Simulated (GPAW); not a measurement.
## Quasiparticle gap of SrTe (Fm-3m) in GPAW

Wanted: ground state, empty states, screening and self-energy for SrTe (Fm-3m).

Program: GPAW 26.7.0. Level of theory: PBE and many-body steps on it, plane waves. Results are calculated unless marked as measured.

### 1. Set-up

Symmetry: Fm-3m, No. 225, cubic system. The conventional cell has a = 6.712 Å, b = 6.712 Å, c = 6.712 Å, α = 90.00°, β = 90.00°, γ = 90.00°. Sr has 6 Te at 3.36 Å nearest. Nearest to Te lie 6 Sr at 3.36 Å. Farther neighbours and most contacts between anions are not listed.

The cell and positions are those that the Materials Project relaxed with its own functionals (PBE, PBE+U or r2SCAN), kept fixed. Spin-orbit coupling is left out unless a step names it.

### 2. Ground state

This step: GPAW 26.7.0; DFT, PBE, plane waves, PAW.

The ground-state density comes first.

File run.py:

```python
import json
import numpy as np
from gpaw.mpi import world
from ase import Atoms
from gpaw import GPAW, PW, FermiDirac

atoms = Atoms(['Sr', 'Te'],
    cell=[[0.0000000000, 3.3558353104, 3.3558353104],
      [3.3558353104, 0.0000000000, 3.3558353104],
      [3.3558353104, 3.3558353104, 0.0000000000]],
    scaled_positions=[[0.0000000000, 0.0000000000, 0.0000000000],
      [0.5000000000, 0.5000000000, 0.5000000000]],
    pbc=(True, True, True))
calc = GPAW(mode=PW(450),
    xc='PBE',
    kpts={'size': (6, 6, 6), 'gamma': True},
    occupations=FermiDirac(0.001),
    nbands=-7,
    convergence={'density': 1e-6, 'bands': -3},
    maxiter=100,
    txt='gs.txt')
atoms.calc = calc
res = {'energy': atoms.get_potential_energy()}
kpts = calc.get_ibz_k_points()
res['kpts'] = kpts
res['eigenvalues'] = [calc.get_eigenvalues(kpt=k) for k in range(len(kpts))]
res['n_electrons'] = calc.get_number_of_electrons()
calc.write('gs.gpw')

if world.rank == 0:
    with open('result.json', 'w') as f:
        json.dump(res, f, default=lambda x: x.tolist())
```

Run with:

```console
mpirun -n 4 gpaw python run.py
```

Numbers of over 12 decimals in the logs are rounded to 6 here.

The program printed:

```text
__  _  _
 | _ |_)|_||  |
 |__||  | ||/\| - 26.7.0

Input parameters:
  mode=PW(ecut=450.000000),
  convergence={'density': 1e-06, 'bands': -3},
  kpts=MonkhorstPack(size=(6, 6, 6), gamma=True),
  maxiter=100,
  nbands=-7,
  occupations=Occupations(name='fermi-dirac', width=0.001, fixmagmom=False),
  xc=XC(name='PBE')
  [... matrices ...]
Diagonalizing LCAO Hamiltonian
Converting LCAO to pw mode

                  Te

       Sr

Atoms  # Å, Bohr magnetons
|   | symbol |        x |        y |        z |    initial magnetic moments |
| 0 |     Sr | 0.000000 | 0.000000 | 0.000000 | ( 0.0000,  0.0000,  0.0000) |
| 1 |     Te | 3.355835 | 3.355835 | 3.355835 | ( 0.0000,  0.0000,  0.0000) |

Unit cell  # Å
| periodic |        x |        y |        z |  lengths |    angles |
|      yes | 0.000000 | 3.355835 | 3.355835 | 4.745868 | 60.000000 |
|      yes | 3.355835 | 0.000000 | 3.355835 | 4.745868 | 60.000000 |
|      yes | 3.355835 | 3.355835 | 0.000000 | 4.745868 | 60.000000 |

Number of symmetries: 48
Symmetry operations  # r_c * U_cc + t_c -> r_c
|    | kind |            matrix            |
|  0 |  σ   |  1, 0, 0,  1, 0,-1,  1,-1, 0 |
|  1 |  C2  |  1, 0, 0,  1,-1, 0,  1, 0,-1 |
|  2 |  E   |  1, 0, 0,  0, 1, 0,  0, 0, 1 |
|  3 |  σ   |  1, 0, 0,  0, 0, 1,  0, 1, 0 |
|  4 |  C4  |  1, 0,-1,  1, 0, 0,  1,-1, 0 |
|  5 |  S6  |  1, 0,-1,  1,-1, 0,  1, 0, 0 |
|  6 |  σ   |  1, 0,-1,  0, 1,-1,  0, 0,-1 |
|  7 |  C3  |  1, 0,-1,  0, 0,-1,  0, 1,-1 |
|  8 |  S6  |  1,-1, 0,  1, 0, 0,  1, 0,-1 |
|  9 |  C4  |  1,-1, 0,  1, 0,-1,  1, 0, 0 |
| 10 |  C3  |  1,-1, 0,  0,-1, 1,  0,-1, 0 |
| 11 |  σ   |  1,-1, 0,  0,-1, 0,  0,-1, 1 |
| 12 |  σ   |  0, 1, 0,  1, 0, 0,  0, 0, 1 |
| 13 |  C4  |  0, 1, 0,  0, 1,-1, -1, 1, 0 |
| 14 |  C3  |  0, 1, 0,  0, 0, 1,  1, 0, 0 |
| 15 |  S6  |  0, 1, 0, -1, 1, 0,  0, 1,-1 |
| 16 |  C2  |  0, 1,-1,  1, 0,-1,  0, 0,-1 |
| 17 |  σ   |  0, 1,-1,  0, 1, 0, -1, 1, 0 |
| 18 |  S4  |  0, 1,-1,  0, 0,-1,  1, 0,-1 |
| 19 |  C4  |  0, 1,-1, -1, 1, 0,  0, 1, 0 |
| 20 |  C3  |  0, 0, 1,  1, 0, 0,  0, 1, 0 |
| 21 |  σ   |  0, 0, 1,  0, 1, 0,  1, 0, 0 |
| 22 |  S6  |  0, 0, 1,  0,-1, 1, -1, 0, 1 |
| 23 |  C4  |  0, 0, 1, -1, 0, 1,  0,-1, 1 |
| 24 |  S4  |  0, 0,-1,  1, 0,-1,  0, 1,-1 |
| 25 |  C3  |  0, 0,-1,  0, 1,-1,  1, 0,-1 |
| 26 |  C2  |  0, 0,-1,  0,-1, 0, -1, 0, 0 |
| 27 |  S6  |  0, 0,-1, -1, 0, 0,  0,-1, 0 |
| 28 |  S4  |  0,-1, 1,  1,-1, 0,  0,-1, 0 |
| 29 |  C4  |  0,-1, 1,  0, 0, 1, -1, 0, 1 |
| 30 |  C2  |  0,-1, 1,  0,-1, 0,  1,-1, 0 |
| 31 |  σ   |  0,-1, 1, -1, 0, 1,  0, 0, 1 |
| 32 |  C3  |  0,-1, 0,  1,-1, 0,  0,-1, 1 |
| 33 |  S6  |  0,-1, 0,  0, 0,-1, -1, 0, 0 |
| 34 |  S4  |  0,-1, 0,  0,-1, 1,  1,-1, 0 |
| 35 |  C2  |  0,-1, 0, -1, 0, 0,  0, 0,-1 |
| 36 |  C2  | -1, 1, 0,  0, 1, 0,  0, 1,-1 |
| 37 |  S6  | -1, 1, 0,  0, 1,-1,  0, 1, 0 |
| 38 |  S4  | -1, 1, 0, -1, 0, 1, -1, 0, 0 |
| 39 |  C3  | -1, 1, 0, -1, 0, 0, -1, 0, 1 |
| 40 |  S6  | -1, 0, 1,  0, 0, 1,  0,-1, 1 |
| 41 |  C2  | -1, 0, 1,  0,-1, 1,  0, 0, 1 |
| 42 |  C3  | -1, 0, 1, -1, 1, 0, -1, 0, 0 |
| 43 |  S4  | -1, 0, 1, -1, 0, 0, -1, 1, 0 |
| 44 |  C2  | -1, 0, 0,  0, 0,-1,  0,-1, 0 |
| 45 |  i   | -1, 0, 0,  0,-1, 0,  0, 0,-1 |
| 46 |  σ   | -1, 0, 0, -1, 1, 0, -1, 0, 1 |
| 47 |  C2  | -1, 0, 0, -1, 0, 1, -1, 1, 0 |

BZ-sampling:
  Number of BZ points: 216
  Number of IBZ points: 16

  Monkhorst-Pack size: [6, 6, 6]
  Monkhorst-Pack shift: [0.083333, 0.083333, 0.083333]

K-points  # in reciprocal-cell coordinates
|     |                                coordinates |     weight |
|   0 | (  0.00000000,   0.00000000,   0.00000000) | 0.00462963 |
|   1 | (  0.16666667,   0.16666667,   0.00000000) | 0.02777778 |
|   2 | (  0.16666667,   0.16666667,   0.16666667) | 0.03703704 |
|   3 | (  0.33333333,   0.16666667,   0.16666667) | 0.05555556 |
|   4 | (  0.33333333,   0.33333333,  -0.33333333) | 0.05555556 |
|   5 | (  0.33333333,   0.33333333,   0.00000000) | 0.02777778 |
|   6 | (  0.33333333,   0.33333333,   0.16666667) | 0.11111111 |
|   7 | (  0.33333333,   0.33333333,   0.33333333) | 0.03703704 |
|   8 | (  0.50000000,   0.33333333,  -0.33333333) | 0.11111111 |
|   9 | (  0.50000000,   0.33333333,  -0.16666667) | 0.05555556 |
| ... |                                            |            |
|  15 | (  0.50000000,   0.50000000,   0.50000000) | 0.01851852 |

Plane wave coefficients: 1676
Cutoff: 450.000000 eV

Spin-components: 1 (collinear spins)
Bands:           15
Projectors:      10
Spin-degeneracy: 2
Datatype:        complex128

  Storage: CPU
  Wave functions: 6_293_760 bytes (1_573_440 per core)
  Projectors: 8_811_264 bytes (2_202_816 per core)
  [... matrices ...]
Parallelization:
  kpt:    4
  domain: 1
  band:   1

Density:
  Valence electrons: 16.0
  Components: 1
  Grid points: [24 24 24]
  Charge: 0.0  # |e|

Potential:
  Grid points: [24 24 24]

species:
  Sr:
    name:    Strontium
    Z:       38.0
    valence: 10
    core:    28
    charge:  0.0  # [|e|]
    compensation charges:
      type: gauss
      rc: 0.40  # [Å]
      lmax: 2
    cutoffs:
      filter: 2.39  # [Å]
      core: 1.85  # [Å]
    projectors
    | kind |    occ | energy [eV] | rcut [Å] |
    |   4s |  2.000 |     -40.883 |    1.291 |
    |   5s |  2.000 |      -3.525 |    1.291 |
    |   4p |  6.000 |     -22.826 |    1.291 |
    |    p |        |       4.386 |    1.291 |
    |    d |        |       0.000 |    1.254 |

    Using partial waves for Sr as LCAO basis

  Te:
    name:    Tellurium
    Z:       52.0
    valence: 6
    core:    46
    charge:  0.0  # [|e|]
    compensation charges:
      type: gauss
      rc: 0.36  # [Å]
      lmax: 2
    cutoffs:
      filter: 2.09  # [Å]
      core: 3.17  # [Å]
    projectors
    | kind |    occ | energy [eV] | rcut [Å] |
    |   5s |  2.000 |     -15.089 |    1.180 |
    |   5p |  4.000 |      -5.955 |    1.196 |
    |    s |        |      12.123 |    1.180 |
    |    p |        |      21.256 |    1.196 |
    |    d |        |       0.000 |    1.238 |

    Using partial waves for Te as LCAO basis

Reference energy: -271287.453442  # eV

eigensolver:
  PPCG
  Converge bands: -3
  niter=2

density mixing:
  MSR1-Mixer
  Pratt-step length: 0.05
  Maximum mixing coefficient: 0.75
  Old densities: 10
  SVD Regularization: 0.005
  Good broyden scale: 1.0
  Trust region scale: 1.0
  Backstep threshold: 4.0
  History deletion threshold: 6.0
  Fourier metric: weight=20.0, sigma=0.015

occupation numbers:
  Fermi-Dirac:
    width: 0.0010  # eV

poisson solver:
  ecut: 3600.000000  # eV

xc functional:
  name: PBE with 2 nearest neighbor stencil

Initialization done in: 1.124 s

convergence criteria:
- Maximum integral of absolute [dens]ity change: 1e-06 electrons / valence electron
- Maximum [total energy] change in last 3 cyles: 0.0005 eV / valence electron
- Maximum integral of absolute [eigenst]ate change: 4e-08 eV^2 / valence electron
maximum number of iterations: 100

SCF iterations
|iter     |     time |      energy | eigst |  dens |
|iter:   1|  |   -8.386196 | +2.06 |       |
|iter:   2|  |   -8.389658 | +0.38 | -1.19 |
|iter:   3|  |   -8.346594 | -0.01 | -1.22 |
|iter:   4|  |   -8.351641 | -0.54 | -1.70 |
|iter:   5|  |   -8.352986c| -2.05 | -2.15 |
|iter:   6|  |   -8.353053c| -3.52 | -2.86 |
|iter:   7|  |   -8.353057c| -4.58 | -3.67 |
|iter:   8|  |   -8.353057c| -5.57 | -4.08 |
|iter:   9|  |   -8.353057c| -6.52 | -5.05 |
|iter:  10|  |   -8.353057c| -7.40c| -5.81 |
|iter:  11|  |   -8.353057c| -8.01c| -6.49c|

Converged in 11 steps
SCF loop duration: 2.588 s (0.235 s/step)
Energy contributions relative to reference atoms: (reference = -271287.453442)
  [... matrices ...]
Energy contributions:
  Kinetic:          12.362477
  Coulomb:         -11.016215
  Zero:              0.006983
  External:          0.000000
  Xc:               -9.706303
  Entropy:          -0.000000
  Spinorbit:         0.000000
  ----------------------------
  Free energy:      -8.353057
  Extrapolated:     -8.353057

dipole moment: (-26.356584, -26.356584, -26.356584)  # |e|*Ang

Fermi level: 5.118
Eigenvalues  # (at kpt = [0.000, 0.000, 0.000])
| band index |      eig [eV] | occ [0-2] |
|          0 |       -30.666 |     2.000 |
|          1 |       -12.672 |     2.000 |
|          2 |       -12.672 |     2.000 |
|          3 |       -12.672 |     2.000 |
|          4 |        -5.884 |     2.000 |
|          5 |         3.992 |     2.000 |
|          6 |         3.992 |     2.000 |
|          7 |         3.992 |     2.000 |
|          8 |         6.762 |     0.000 |
|          9 |         7.326 |     0.000 |
|         10 |         7.326 |     0.000 |
|         11 |         7.326 |     0.000 |
|         12 |         7.952 |     0.000 |
|         13 |         7.952 |     0.000 |
|         14 |        11.466 |     0.000 |

Gap: 1.793 eV
Transition (v -> c):
  (s=0, k=0, n=7, [0.00, 0.00, 0.00]) -> (s=0, k=12, n=8, [0.50, 0.50, 0.00])
Direct/indirect transitions are different
Direct gap: 2.514 eV
Transition at: (s=0, k=12, n=7, [0.50, 0.50, 0.00])
# Writing to gs.gpw (mode='')
  [... matrices ...]
```

The job ended after 5.5 s (4 MPI ranks of Arm Neoverse V1, shared host; peak memory 0.62 GiB).

This step gave:

```
total energy               : -8.353 eV
gap                        : 1.793 eV
k of the valence top       : 0, 0, 0
k of the conduction bottom : 0.5, 0.5, 0
least direct gap           : 2.514 eV
```

The gap is indirect, with the least direct gap 0.72 eV higher.

### 3. Empty states on the mesh, 4×4×4 mesh, 132 bands

The sums over transitions need many empty states on a uniform mesh; this step solves for them.

File run.py:

```python
import json
import numpy as np
from gpaw.mpi import world
from gpaw import GPAW

calc = GPAW('gs.gpw').fixed_density(kpts={'size': (4, 4, 4), 'gamma': True},
    parallel={'domain': 1, 'band': 1},
    txt='nscf.txt')
calc.diagonalize_full_hamiltonian(nbands=132)
calc.write('full.gpw', mode='all')
res = {}
kpts = calc.get_ibz_k_points()
res['kpts'] = kpts
res['eigenvalues'] = [calc.get_eigenvalues(kpt=k) for k in range(len(kpts))]
res['n_electrons'] = calc.get_number_of_electrons()

if world.rank == 0:
    with open('result.json', 'w') as f:
        json.dump(res, f, default=lambda x: x.tolist())
```

Run with:

```console
mpirun -n 4 gpaw python run.py
```

The program printed:

```text
Diagonalizing LCAO Hamiltonian
Converting LCAO to pw mode
convergence criteria:
- Maximum integral of absolute [eigenst]ate change: 4e-08 eV^2 / valence electron
maximum number of iterations: 100

SCF iterations
|iter     |     time |      energy | eigst |  dens |
|iter:   1|  |             | +1.96 |       |
|iter:   2|  |             | +0.52 |       |
|iter:   3|  |             | +0.04 |       |
[...]
|iter:  11|  |             | -6.14 |       |
|iter:  12|  |             | -6.85 |       |
|iter:  13|  |             | -7.58c|       |
SCF steps: 13
  __  _  _
 | _ |_)|_||  |
 |__||  | ||/\| - 26.7.0

Input parameters:
  mode=PW(ecut=450.000000),
  convergence={'density': 1e-06, 'bands': -3},
  gpts=array([24, 24, 24]),
  kpts=MonkhorstPack(size=(4, 4, 4), gamma=True),
  maxiter=100,
  nbands=15,
  occupations=Occupations(name='fermi-dirac', width=0.001, fixmagmom=False),
  parallel={'domain': 1, 'band': 1},
  xc=XC(name='PBE')
Matrix size: 1639x1639
# Writing to full.gpw (mode='all')
  [... matrices ...]

timing:  # [seconds]
  Total: 9.127  # ━━━━━━━━━━━━━━━━━━━━━━━━━━━━━━━━━━━━━━━━━━━━━━━━━━━━━━━━━━━
```

Wall time 13 s (4 MPI ranks); peak memory 1.5 GiB.

Numbers from this step:

```
gap                                                           : 1.793 eV
k of the valence top                                          : 0, 0, 0
k of the conduction bottom                                    : 0.5, 0.5, 0
least direct gap                                              : 2.514 eV
k points computed                                             : 8
lowest point of the top converged band, above the valence top : 70.9134 eV
```

On this mesh the gap is 1.793 eV.

### 4. Screening and self-energy, 4×4×4 mesh, 122 bands, screening to 80 eV

G0W0 replaces the xc potential by the self-energy, built once from these orbitals. Only a window of levels is corrected, while the sums run over the empty bands that the input names.

This step: G0W0 on PBE, plane waves, PAW.

File run.py:

```python
import json
import numpy as np
from gpaw.mpi import world
from gpaw.response.g0w0 import G0W0

gw = G0W0('full.gpw',
    filename='gw',
    kpts=[0, 5],
    bands=(6, 10),
    ecut=80,
    nbands=122,
    integrate_gamma='WS',
    ppa=True)
gw.calculate()
res = {mode: {k: v for k, v in r.items() if k != 'sigma_eskwn'}
       for mode, r in gw.all_results.items()}

if world.rank == 0:
    with open('result.json', 'w') as f:
        json.dump(res, f, default=lambda x: x.tolist())
```

Run with:

```console
mpirun -n 4 gpaw python run.py
```

The program printed:

```text
Using integrator: PointIntegrator
FrequencyGridDescriptor(from 0.000+0.000j to 0.000+27.211j eV, 2 points)
Nonperiodic BCs:  [False False False]
Using integrator: PointIntegrator
FrequencyGridDescriptor(from 0.000+0.000j to 0.000+27.211j eV, 2 points)
Nonperiodic BCs:  [False False False]
  ___  _ _ _
 |   || | | |
 | | || | | |
 |__ ||_____|
 |___|

BZ k-points: Symmetries present (total): 48

  [... matrices ...]
64 k-points: 4 x 4 x 4 Monkhorst-Pack grid + [1/8,1/8,1/8]
8 k-points in the irreducible part of the Brillouin zone
       k-points in crystal coordinates                weights
   0:     0.00000000    0.00000000    0.00000000          1/64
   1:     0.25000000    0.25000000    0.00000000          6/64
   2:     0.25000000    0.25000000    0.25000000          8/64
   3:     0.50000000    0.25000000   -0.25000000          6/64
   4:     0.50000000    0.25000000    0.25000000         12/64
   5:     0.50000000    0.50000000    0.00000000          3/64
   6:     0.50000000    0.50000000    0.25000000         24/64
   7:     0.50000000    0.50000000    0.50000000          4/64

Distributing spins, k-points and bands (1 x 2 x 4) over 4 processes
Number of blocks: 1

Quasi particle states:
k-points (IBZ indices): [0, 5]
Band range: (6, 10)
  [... matrices ...]
Computational parameters:
Plane wave cut-off: 80 eV
Number of bands: 122
Coulomb cutoff: None
Broadening: 0.1 eV

fxc modes: GW
Kernel: RPA
Using Godby-Needs plasmon-pole approximation:
  Fitting energy: i*E0, E0 = 1.000 Hartree
Summing all q:

Calculating screened Coulomb potential
No Coulomb truncation
FrequencyGridDescriptor(from 0.000+0.000j to 0.000+27.211j eV, 2 points)
Removing empty qpoint cache files...

Calculating chi0 body with:
    Ground state adapter containing:
    Number of spins: 1
    Number of kpoints: 64
    Number of irreducible kpoints: 8
    Number of completely occupied states: 8
    Number of partially occupied states: 8
    Occupied states memory: 1.6875 M / cpu

    Linear response parametrization:
    q_c: [0.0, 0.0, 0.0]
    Number of frequency points: 2
    Planewave cutoff: 80.0
    Number of bands: 122
    Number of planewaves: 113
    Broadening (eta): 1e-06
    comm.size: 4
    kncomm.size: 4
    blockcomm.size: 1

    Memory estimate of potentially large arrays:
        chi0_wGG: 0.389679 M / cpu
Integrating chi0 body.

Symmetries of q_c:
    Direct symmetries (Uq -> q): 48
    Indirect symmetries (TUq -> q): 0
In total 48 allowed symmetries.

  [... matrices ...]
8 groups of equivalent kpoints. 87.5% reduction.

Integral kind: response function
Integrating chi0 head and wings.

Symmetries of q_c:
    Direct symmetries (Uq -> q): 48
    Indirect symmetries (TUq -> q): 0
In total 48 allowed symmetries.

  [... matrices ...]
8 groups of equivalent kpoints. 87.5% reduction.

Integral kind: response function wings

Calculating chi0 body with:
    Ground state adapter containing:
    Number of spins: 1
    Number of kpoints: 64
    Number of irreducible kpoints: 8
    Number of completely occupied states: 8
    Number of partially occupied states: 8
    Occupied states memory: 1.6875 M / cpu

    Linear response parametrization:
[... the further q-points ...]

Results:
f:      Occupation numbers
eps:     KS-eigenvalues [eV]
vxc:     KS vxc [eV]
exx:     Exact exchange [eV]
sigma:   Self-energies [eV]
dsigma:  Self-energy derivatives
Z:       Renormalization factors
qp:      QP-energies [eV]

k-point 0 (0): (0.000, 0.000, 0.000)                GW
band       f     eps     vxc     exx   sigma  dsigma       Z      qp
                                                                   GW
   6   1.000   3.992 -13.496 -15.575   1.209  -0.243   0.805   3.292
   7   1.000   3.992 -13.496 -15.575   1.209  -0.243   0.805   3.292
   8   0.000   6.762 -10.309  -6.374  -3.481  -0.216   0.823   7.136
   9   0.000   7.326  -9.984  -5.414  -3.784  -0.233   0.811   7.963

k-point 1 (5): (0.500, 0.500, 0.000)                GW
band       f     eps     vxc     exx   sigma  dsigma       Z      qp
                                                                   GW
   6   1.000   3.271 -12.821 -15.278   1.428  -0.246   0.803   2.446
   7   1.000   3.271 -12.821 -15.278   1.428  -0.246   0.803   2.445
   8   0.000   5.785  -8.644  -4.863  -3.372  -0.224   0.817   6.119
   9   0.000   7.832  -9.828  -5.675  -3.756  -0.224   0.817   8.156
```

The job ended after 29 s (4 MPI ranks; peak memory 1.1 GiB; 2 min of CPU time).

This step gave:

- G0W0 gap on the points computed: 2.827 eV
- least direct G0W0 gap on the computed points: 3.674 eV
- Z at the valence top: 0.8047
- Z at the conduction bottom: 0.8170
- starting gap on the mesh: 1.793 eV
- k of the valence top: 0, 0, 0
- k of the conduction bottom: 0.5, 0.5, 0

The gap on the mesh goes from 1.79 eV to 2.83 eV, a correction of +1.03 eV.

Limits: finite bands, cutoff and mesh; no spin-orbit coupling. v1 is the top filled band, c1 the lowest empty one. Levels before and after the correction, in eV, zero at the valence-band top of each column:

|  | conduction bottom | valence top |
| --- | --- | --- |
| Kohn-Sham | 1.79 | 0.00 |
| G0W0 | 2.83 | 0.00 |

|  | level | energy (eV) |
| --- | --- | --- |
| Kohn-Sham | Γ v2-v1 | 0.000 |
| Kohn-Sham | Γ c1 | 2.770 |
| Kohn-Sham | Γ c2 | 3.334 |
| Kohn-Sham | (0.5 0.5 0) v2-v1 | -0.721 |
| Kohn-Sham | (0.5 0.5 0) c1 | 1.793 |
| Kohn-Sham | (0.5 0.5 0) c2 | 3.839 |
| G0W0 | Γ v2-v1 | 0.000 |
| G0W0 | Γ c1 | 3.844 |
| G0W0 | Γ c2 | 4.671 |
| G0W0 | (0.5 0.5 0) v2-v1 | -0.846 |
| G0W0 | (0.5 0.5 0) c1 | 2.827 |
| G0W0 | (0.5 0.5 0) c2 | 4.865 |

### 5. Where the time went

Times are wall times on 4 MPI ranks of Arm Neoverse V1, shared host, good to a factor of about two.

| step | time | share | memory (GiB) |
| --- | --- | --- | --- |
| ground state | 5.5 s | 11 % | 0.62 |
| empty states on the mesh | 13 s | 28 % | 1.5 |
| screening and self-energy | 29 s | 61 % | 1.1 |

### 6. What came out

```yaml
pbe_gap: 1.79 eV, indirect
g0w0_gap_on_the_mesh: 2.83 eV
gw_settings: 4×4×4 mesh, 122 bands, screening to 80 eV, Godby-Needs plasmon pole
known_limits: not at the basis limit; no spin-orbit coupling
```

What this shows: G0W0 moves the gap on the mesh from 1.79 eV to 2.83 eV (+1.03 eV), with Z of 0.80 and 0.82 at the edges. Only 2 of the mesh's irreducible points were corrected, so a valley elsewhere could overtake. The dearest step here is «screening and self-energy». Bands and cutoff are finite, so the gap is not at the basis limit. The miss can reach some tenths of an eV and take either sign; the mesh is an error of its own. These stock PAW sets were not made for GW; the filled d or f shell of Te lies in the frozen core, which bears on start and correction. In the G0W0 run levels were corrected at 2 k points alone, so a gap called «on the mesh» is the least over those, and an edge elsewhere would be missed. The many-body steps are scalar-relativistic: spin-orbit coupling is not in them.

[Paths, hosts, dates, memory and timing lines, banners, echoed tables and standing remarks are left out of the program output.]

[Logs are printed without paths, hosts, clocks, repeated set-up lines and the standing remarks that a program may print on its own settings, such as how far it seeks lower states.]

[Runs of the session that timed out or met a known fault of the program may be left out.]

[Hosts, paths, dates, database ids (printed as entryN), source tags and the programs' standing remarks are cut or masked in the printed files.]
